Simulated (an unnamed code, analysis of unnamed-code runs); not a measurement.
# Na2MoO4 (Fd-3m): Na_i (8-fold void), q = −1, part 2 of 2

How does the lattice of Na2MoO4 (Fd-3m) respond to Na_i (8-fold void) at charge −1, and which states lie at the filling edge? The model is a cell of 56 host atoms with 1 Na put in.

unnamed code; plane-wave PAW DFT, PBEsol; relaxation and single points of a defect supercell at fixed charge in a uniform background.

So far: The structure; Relaxation, PBEsol.

### 3. Single point on the relaxed structure

Level of this step: plane-wave PAW DFT, PBEsol; single point of a charged defect supercell on the structure relaxed with PBEsol (unnamed code).

This run also reports how far each state near the gap is spread, and the spin density at the nuclei.

The input, qm1_M2.point/input.yaml:

```yaml
crystal:
  checkpoint: "../qm1_M2.relax_smeared.run"
  host: checkpoint
total_charge: -1
basis:
  ecutwfc: 420
  xc_grid: 2
hamiltonian:
  xc: pbesol
kpoints:
  mp_grid: { grid: [1, 1, 1] }
magnetization:
  spin_polarized: true
  initial_magnetization: 2
  spin_locking: { lock_magnetization: hard }
scf:
  occupations: { method: fermi_dirac, width: 0.01 }
  max_iter: 100
output:
  forces: true
  eigenvalues: true
  charged_corrections:
    epsilon: 2.94
    static_epsilon: 6.43
    defect_position: [0.0, 1.0, 0.0]
  eigenstates: { localisation: true }
  populations: true
  efg: {}
  band_densities: [{ bands: [v1, v1] }, { bands: [c1, c1] }]
  write_density: true
  write_potential: true
  volumetric_format: npy
checkpoint:
  read: "../qm1_M2.relax_smeared.run"
  write: "../qm1_M2.point.run"
  compress: false
  write_wavefunctions: false
  write_every: 100000
```

Run with:

```bash
$ dft run input.yaml --threads 4 --pin off --max-ram 7536MiB --backend cpu --events-out ev --progress --plain --runs-dir out
```

Numbers of over 12 decimals in the logs are rounded to 6 here.

Output:

```text
[...]
crystal.checkpoint: the structure is that of <dir>, a `relax` run, at its step 6: its result, under pbesol at a charge of -1 e; 57 atoms read, 0 with a starting moment; crystal.structure_sha256 for this input is
Mo: output.efg is read without spin–orbit coupling, which moves field gradients at and beside such atoms by some per cent and up to a factor of two; PAW files take it under magnetization.noncollinear and magnetization.spin_orbit
[...]
Crystal: 57 atoms, lattice volume = 750.032 Å³
Basis set: ecut = 420 eV, 14771 PW (Γ), exchange–correlation on 128×128×128 points (8 copies of the dense FFT grid, shifted against one another)
Bands: 287, of which v1, the nominal top of the filled ones, is band 229 counted from 1 (228 counted from 0)
Symmetry: 1 space group operations
[...]
k-points: 1
[...]
Stability of the state it starts from, as read at its close in the collinear treatment: not read negative (Ritz values of 1 − χ₀K, real part plus size of imaginary part, from 0.93 to 1.2, by its mixing steps under no symmetry); [...]
Starting moments: Σ|m| = 2 μB on 57 of 57 sites; this step starts from the density that it was given
[...]
SCF iter   1: F=—  HF=-82239.365629 eV  |F-HF|=—  |Δ(HF+E_count)|=         —  Δρ=3.34e-7 (↑3.34e-7 ↓3.63e-8)  dr2=2.28e-9  dr2_m=1.78e-10  M=2.000 μB ∫|m|=2.087 μB  β_m=0.30  ethr=1.57e-12  ⟨swp⟩=4.0  Hψ=1420  notcnv=0
[...]
SCF iter   3: F=-82239.365629 eV  HF=-82239.365629 eV  |F-HF|=8.73e-11  |Δ(HF+E_count)|=  5.82e-10  Δρ=7.56e-8 (↑7.56e-8 ↓1.12e-8)  dr2=1.25e-10  dr2_m=9.38e-12  M=2.000 μB ∫|m|=2.087 μB  ethr=1.00e-12  ⟨swp⟩=5.0  Hψ=2156  notcnv=0
SCF 1 converged in 3 iterations: F = -82239.365629 eV  dr2 = 1.25e-10
[...]
SCF converged after 3 iterations
[...]
Magnetization: 2.0000 μB (230.0000 up, 228.0000 down)
Absolute magnetization: 2.0939 μB (∫|ρ↑−ρ↓|, with the PAW one-centre terms)
[...]
Per-site moments (μB) at R_I (Å): [(0.00156369, 0.921077), (0.00131136, 0.970837), (0.00131397, 0.971003), [... 54 left out ...]
Free energy (F): -82239.365629 eV
[...]
Internal energy: -82239.344670 eV  (E = F + TS)
E sigma→0 (E₀):  -82239.355149 eV
Entropy (-TS):   -0.020959 eV (-0.368 meV/atom)
Fermi energy:    8.829822 (↑ 8.829822, ↓ 6.737057) eV
[...]
--- Forces (eV/Å), atoms counted from 1 ---
  atom   1  Na     0.00009948    -0.00040242    -0.00013550
  atom   2  Na    -0.00043234    -0.00022362    -0.00037483
  [... 3 atoms left out ...]
  atom   6  Na    -0.00004903     0.00030442     0.00008930
  [... 5 atoms left out ...]
  atom  12  Na     0.00028951    -0.00014817    -0.00044495
  [... 2 atoms left out ...]
  atom  15  Na     0.00020803    -0.00022813    -0.00012860
  [... 12 atoms left out ...]
  atom  28  O     -0.00064615    -0.00016608    -0.00049490
  [... 2 atoms left out ...]
  atom  31  O     -0.00028407     0.00061281     0.00000871
  [... 9 atoms left out ...]
  atom  41  O      0.00060484     0.00080481    -0.00044632
  [... 4 atoms left out ...]
  atom  46  O      0.00057636    -0.00051406     0.00053879
  [... 8 atoms left out ...]
  atom  55  O     -0.00097726     0.00064042     0.00082383
  [... 1 atom left out ...]
  atom  57  Na    -0.00025121     0.00018277     0.00000590
  max |Σ_I F_I| component: 2.74e-5 eV/Å
--- PAW observables at the nuclei: V_zz in 10²¹ V/m², potentials from the cell's mean, atoms counted from 1 ---
  atom   1  Na V_zz =    +2.446577   η = 0.0007   by run symmetry: allowed
            electrostatic potential = -978.438738 V   contact ρ = 5876.393855 e/Å³   contact ρ_s (e/Å³): all electrons +0.045045, valence +0.045786
  [... 8 lines on atoms farther from the defect left out ...]
  atom   6  Na V_zz =    +2.450150   η = 0.0002   by run symmetry: allowed
[...]
atom  12  Na V_zz =    +2.447597   η = 0.0006   by run symmetry: allowed
[...]
atom  15  Na V_zz =    +2.445068   η = 0.0004   by run symmetry: allowed
[...]
atom  28  O  V_zz =    +2.535540   η = 0.0005   by run symmetry: allowed
[...]
atom  31  O  V_zz =    +2.566944   η = 0.1856   by run symmetry: allowed
[...]
atom  41  O  V_zz =    +2.536205   η = 0.0007   by run symmetry: allowed
[...]
atom  46  O  V_zz =    +2.534232   η = 0.0003   by run symmetry: allowed
[...]
atom  55  O  V_zz =    +2.539521   η = 0.0002   by run symmetry: allowed
[...]
atom  57  Na V_zz =    +0.008248   η = 0.6904   by run symmetry: allowed
[...]
--- Charged-cell corrections in eV (Makov–Payne, q = -1.000 e, ε = 2.940 of the electrons, 6.430 with the ions) ---
[...]
E_corr1          = +0.764750  (monopole, q²α_M/2εL)
  F Makov-Payne    = n/a  (the rows are of the electrons' constant alone; dft place-levels tells what screens the charge)
[...]
--- Band table (eV) ---
[...]
--- Löwdin populations: 57 sites ---
  site symbol       q [e]    m [muB]
     0     Na      8.2592     0.0024
     1     Na      8.2665     0.0009
  [... 3 atoms left out ...]
     5     Na      8.2592     0.0024
  [... 5 atoms left out ...]
    11     Na      8.2592     0.0024
  [... 2 atoms left out ...]
    14     Na      8.2592     0.0024
  [... 12 atoms left out ...]
    27      O      6.7855     0.0149
  [... 2 atoms left out ...]
    30      O      6.7410     0.0138
  [... 9 atoms left out ...]
    40      O      6.7856     0.0149
  [... 4 atoms left out ...]
    45      O      6.7853     0.0149
  [... 8 atoms left out ...]
    54      O      6.7860     0.0149
  [... 1 atom left out ...]
    56     Na      8.2396     0.0011
  spilling = 0.004917 (of n_electrons = 458.000000)
--- Band densities, each state counted as filled ---
  window                                       electrons  max residual (eV)  cut levels
  bands: [v1, v1]                    1.000000 + 1.000000             1.5e-6           2
  bands: [c1, c1]                    1.000000 + 1.000000             1.5e-6           2
```

It took 14 s on 4 threads of Arm Neoverse V2, shared host; peak memory 1.4 GiB.

Reading the cycles: dr2 is the Hartree energy of the density residual (eV), the measure of convergence; HF is the Harris–Foulkes estimate of the energy, which meets the free energy F at convergence.

From eigenstates.tsv, first k-point; energies on the run's zero. The participation number counts the atoms that a state is spread over, of 57; bands count from 0.

| spin | band | energy (eV) | occupation | participation | largest share on | share |
| --- | --- | --- | --- | --- | --- | --- |
| down | 222 | 4.402 | 1.00 | 22.7 | O53 | 0.08 |
| down | 223 | 4.402 | 1.00 | 22.6 | O25 | 0.07 |
| down | 224 | 4.402 | 1.00 | 22.7 | O45 | 0.09 |
| down | 225 | 4.467 | 1.00 | 26.2 | O54 | 0.05 |
| down | 226 | 4.467 | 1.00 | 27.7 | O48 | 0.05 |
| down | 227 | 4.467 | 1.00 | 26.0 | O47 | 0.05 |
| down | 228 | 9.003 | 0.00 | 19.6 | Mo22 | 0.09 |
| down | 229 | 9.003 | 0.00 | 19.7 | Mo18 | 0.09 |
| down | 230 | 9.038 | 0.00 | 9.5 | Mo24 | 0.21 |
| down | 231 | 9.038 | 0.00 | 10.4 | Mo22 | 0.20 |
| down | 232 | 9.038 | 0.00 | 9.2 | Mo23 | 0.21 |
| up | 224 | 4.387 | 1.00 | 22.8 | O45 | 0.08 |
| up | 225 | 4.448 | 1.00 | 26.3 | O54 | 0.05 |
| up | 226 | 4.448 | 1.00 | 27.9 | O48 | 0.05 |
| up | 227 | 4.448 | 1.00 | 25.9 | O47 | 0.05 |
| up | 228 | 8.816 | 0.81 | 20.1 | Mo18 | 0.08 |
| up | 229 | 8.816 | 0.81 | 20.1 | Mo19 | 0.09 |
| up | 230 | 8.841 | 0.25 | 8.9 | Mo19 | 0.18 |
| up | 231 | 8.860 | 0.04 | 9.4 | Mo23 | 0.20 |
| up | 232 | 8.860 | 0.04 | 11.0 | Mo23 | 0.18 |
| up | 233 | 8.861 | 0.04 | 9.4 | Mo22 | 0.20 |
| up | 234 | 8.914 | 0.00 | 10.4 | Mo20 | 0.20 |

Löwdin populations of the atoms near the centre, and their excess over far atoms of the same element, which can also hold differences between inequivalent host sites (the log counts sites from 0):

| atom | distance from the centre (Å) | electrons | excess |
| --- | --- | --- | --- |
| Na57 | 0.01 | 8.240 | -0.027 |
| O28 | 2.12 | 6.786 | 0.060 |
| O41 | 2.12 | 6.786 | 0.060 |
| O55 | 2.13 | 6.786 | 0.061 |
| O46 | 2.13 | 6.785 | 0.060 |
| Na6 | 2.34 | 8.259 | -0.007 |
| Na15 | 2.34 | 8.259 | -0.007 |
| Na12 | 2.34 | 8.259 | -0.007 |

The largest moments in the atoms' spheres: Mo18 0.11, Mo17 0.11, Mo19 0.11, Mo23 0.11, Mo21 0.11, Mo24 0.11 μB.

Contact couplings A = (2/3) μ0 ge μB gN μN ρs / (2S h), for each element's most abundant magnetic isotope:

| atom | isotope | distance from the centre (Å) | contact spin density (e/Å³) | A (MHz) |
| --- | --- | --- | --- | --- |
| Mo23 | 95Mo | 3.93 | -0.455 | 9.9 |
| Mo21 | 95Mo | 3.93 | -0.453 | 9.8 |
| Mo24 | 95Mo | 3.92 | -0.453 | 9.8 |
| Mo22 | 95Mo | 3.93 | -0.452 | 9.8 |
| Mo19 | 95Mo | 4.54 | -0.429 | 9.3 |
| Mo17 | 95Mo | 4.54 | -0.429 | 9.3 |
| Mo18 | 95Mo | 4.54 | -0.428 | 9.3 |
| Mo20 | 95Mo | 7.86 | -0.308 | 6.7 |
| Na15 | 23Na | 2.34 | 0.0451 | 4.0 |
| Na1 | 23Na | 2.35 | 0.0450 | 3.9 |

Spin density in the ac plane at fractional y = 0.000, through the centre, with atoms of Mo and Na within 0.45 Å of it.

Ten even steps from '0' (0.00 e/Å³) to '9' (0.15 e/Å³), each cell a mean:
```
0000000001454352000000000
0000000000014200000000000
0000000000001100000000000
0000000000000000000000000
0000000000000000000000000
0000000000000000000000000
0000000000000000000000000
0000000000000000000000000
1000000000000000000000001
7200000000000000000000004
8210000000000000000000015
4430000000000000000000144
5320000000000000000000123
9300000000000000000000016
3100000000000000000000002
0000000000000000000000000
0000000000000000000000000
0000000000000000000000000
0000000000000000000000000
0000000000000000000000000
0000000000000000000000000
0000000000003200000000000
0000000000224321000000000
0000000001784594000000000
```
Columns run along a (9.1 Å), rows up along c (9.1 Å). Atoms in or near the plane, at fractional coordinates: Mo at (0.00, 0.50), Mo at (0.50, 0.00), Na at (0.00, 0.00).

Valence density in the ac plane at fractional y = 0.000, through the centre, with atoms of Mo and Na within 0.45 Å of it. It is the smooth field of the valence electrons, not physical close to the nuclei.

Ten steps, logarithmic in the rise over the least value, from '0' (0 e/Å³) to '9' (18 e/Å³), each cell a mean:
```
9620000002467763100000048
4210000012346542100000013
0000000011222222100000000
0000000001111111100000000
0000000000000000000000000
0000000000000000000000000
0000000000000000000000000
0011000000000000000000110
1111100000000000000001111
4322100000000000000001234
7642100000000000000001256
7752000000000000000001367
7742100000000000000001357
6532100000000000000001245
2221100000000000000001222
1111000000000000000001111
0000000000000000000000000
0000000000000000000000000
0000000000000000000000000
0000000001110011000000000
0001000011111111100000000
2100000011234432100000012
7510000012367752100000036
9730000002477763100000159
```
Columns run along a (9.1 Å), rows up along c (9.1 Å). Atoms in or near the plane, at fractional coordinates: Mo at (0.00, 0.50), Mo at (0.50, 0.00), Na at (0.00, 0.00).

Electrostatic potential energy in the ac plane at fractional y = 0.000, through the centre, with atoms of Mo and Na within 0.45 Å of it. With pseudopotentials it is smooth inside the atoms' cores, unlike the true potential.

Ten even steps from '_' (-52 eV) to '@' (11 eV), each cell a mean:
```
__==%%@@@@@@@@@@@@%%++______::##@@@@@@@@@@@@%%**..
**##%%@@@@@@@@@@@@@@##==..::++%%@@@@@@@@@@@@@@%%##
%%@@@@@@@@@@@@@@@@@@%%%%####%%@@@@@@@@@@@@@@@@@@@@
@@@@@@@@@@@@@@@@@@@@@@@@@@@@@@@@@@@@@@@@@@@@@@@@@@
@@@@@@@@@@@@@@@@@@@@@@@@@@@@@@@@@@@@@@@@@@@@@@@@@@
@@@@@@@@@@@@@@@@@@@@@@@@@@@@@@@@@@@@@@@@@@@@@@@@@@
@@@@@@@@@@@@@@@@@@@@@@@@@@@@@@@@@@@@@@@@@@@@@@@@@@
@@@@@@@@@@@@@@@@@@@@@@@@@@@@@@@@@@@@@@@@@@@@@@@@@@
%%%%@@@@@@@@@@@@@@@@@@@@@@@@@@@@@@@@@@@@@@@@@@@@%%
==**%%@@@@@@@@@@@@@@@@@@@@@@@@@@@@@@@@@@@@@@%%##++
__..++%%@@@@@@@@@@@@@@@@@@@@@@@@@@@@@@@@@@@@##--__
____==%%@@@@@@@@@@@@@@@@@@@@@@@@@@@@@@@@@@@@**..__
____==%%@@@@@@@@@@@@@@@@@@@@@@@@@@@@@@@@@@@@##::__
..==##@@@@@@@@@@@@@@@@@@@@@@@@@@@@@@@@@@@@@@%%**::
##%%%%@@@@@@@@@@@@@@@@@@@@@@@@@@@@@@@@@@@@@@@@%%##
@@@@@@@@@@@@@@@@@@@@@@@@@@@@@@@@@@@@@@@@@@@@@@@@@@
@@@@@@@@@@@@@@@@@@@@@@@@@@@@@@@@@@@@@@@@@@@@@@@@@@
@@@@@@@@@@@@@@@@@@@@@@@@@@@@@@@@@@@@@@@@@@@@@@@@@@
@@@@@@@@@@@@@@@@@@@@@@@@@@@@@@@@@@@@@@@@@@@@@@@@@@
@@@@@@@@@@@@@@@@@@@@@@@@@@@@@@@@@@@@@@@@@@@@@@@@@@
@@@@@@@@@@@@@@@@@@@@@@%%%%%%@@@@@@@@@@@@@@@@@@@@@@
%%%%@@@@@@@@@@@@@@@@%%**==++##%%@@@@@@@@@@@@@@%%%%
::++%%@@@@@@@@@@@@%%**..____--##@@@@@@@@@@@@@@##==
__::##@@@@@@@@@@@@%%==______..**@@@@@@@@@@@@%%**__
```
Columns run along a (9.1 Å; values clipped at the 3rd and 97th percentile), rows up along c (9.1 Å). Atoms in or near the plane, at fractional coordinates: Mo at (0.00, 0.50), Mo at (0.50, 0.00), Na at (0.00, 0.00).

From the caveats of place-levels on the PBEsol run of this state at the zone centre alone, each cut to its opening words:

- charge −1 (2 μB): it parts from the run at its places by a charge that spreads by about 4.1 Å along one vector (1.6 Å or more is wide), by its potential at epsilon 2.94, taken [...]
- charge −1 (2 μB): its only k-point is the zone centre, where a defect's energies can be off by tenths of an eV or more
- charge −1 (2 μB): a band-filling correction moves a carrier to the host's band edge, which changes its energy by -0.141 eV
- charge −1 (2 μB): flagged: stability check not made

### 4. Summary of results

| Property | Result |
| --- | --- |
| charge | −1 |
| total moment | 2.00 μB, locked in the input |
| energy gained in the first finished relaxation of this state as set up | 3.10 eV, from the start as set up |
| largest displacement from the places given at the start | 0.37 Å |
| neighbours of Na57 | O 2.13, O 2.13, O 2.13, O 2.13, Na 2.34, Na 2.34, Na 2.34, Na 2.34 Å |
| states at the filling edge | filled in part |

What this shows: At charge −1 the cell relaxes by 3.10 eV from its start (a figure that depends in part on that start) in its first finished relaxation; after the last one (PBEsol) atoms stand up to 0.37 Å from the places given at the start. place-levels (PBEsol) holds charge −1 at 2 μB (lowest) and 0 μB (0.07 eV over the lowest), and puts (0/−1) at 4.46 eV (with band filling) above the valence top, with a gap of 4.45 eV. The energy fell by 3.103 eV from the randomly displaced start; against the sites as typed, Na6 ends farthest off, by 0.37 Å, once the mean shift is taken out. Against a neutral run at the same places, place-levels reads the difference in charge as wide (4.08 Å where it is widest against the cell, wide from 1.57 Å); the carrier so read can be that of either run. Under PBEsol at the zone centre alone, some levels at the filling edge are filled in part, under a smearing of 0.01 eV. Under PBEsol at the zone centre alone, the place-levels run that reads this state adds a band-filling term of -0.14 eV, which it does where it finds carriers beyond a band edge of the host. Under PBEsol the spin or a carrier reads as spread out; as far as it is, those hyperfine couplings shrink as the cell grows and aren't those of a centre alone. Limits: sampling at the zone centre alone can move energies of charged and open-shell states by tenths of an eV or more in cells of this size; PBEsol makes the gap too small and tends to spread out bound carriers.

[Logs are printed without paths, hosts, clocks, repeated set-up lines and the standing remarks that a program may print on its own settings, such as how far it seeks lower states.]

[Hosts, paths, dates, database ids (printed as entryN), source tags and the programs' standing remarks are cut or masked in the printed files.]

[A defect's name tells the site on which it was built; relaxed atoms can leave that site.]

[For some hosts the program warned that the k-mesh of the response run may be too coarse for force constants and the static dielectric constant; such warnings are not shown here.]
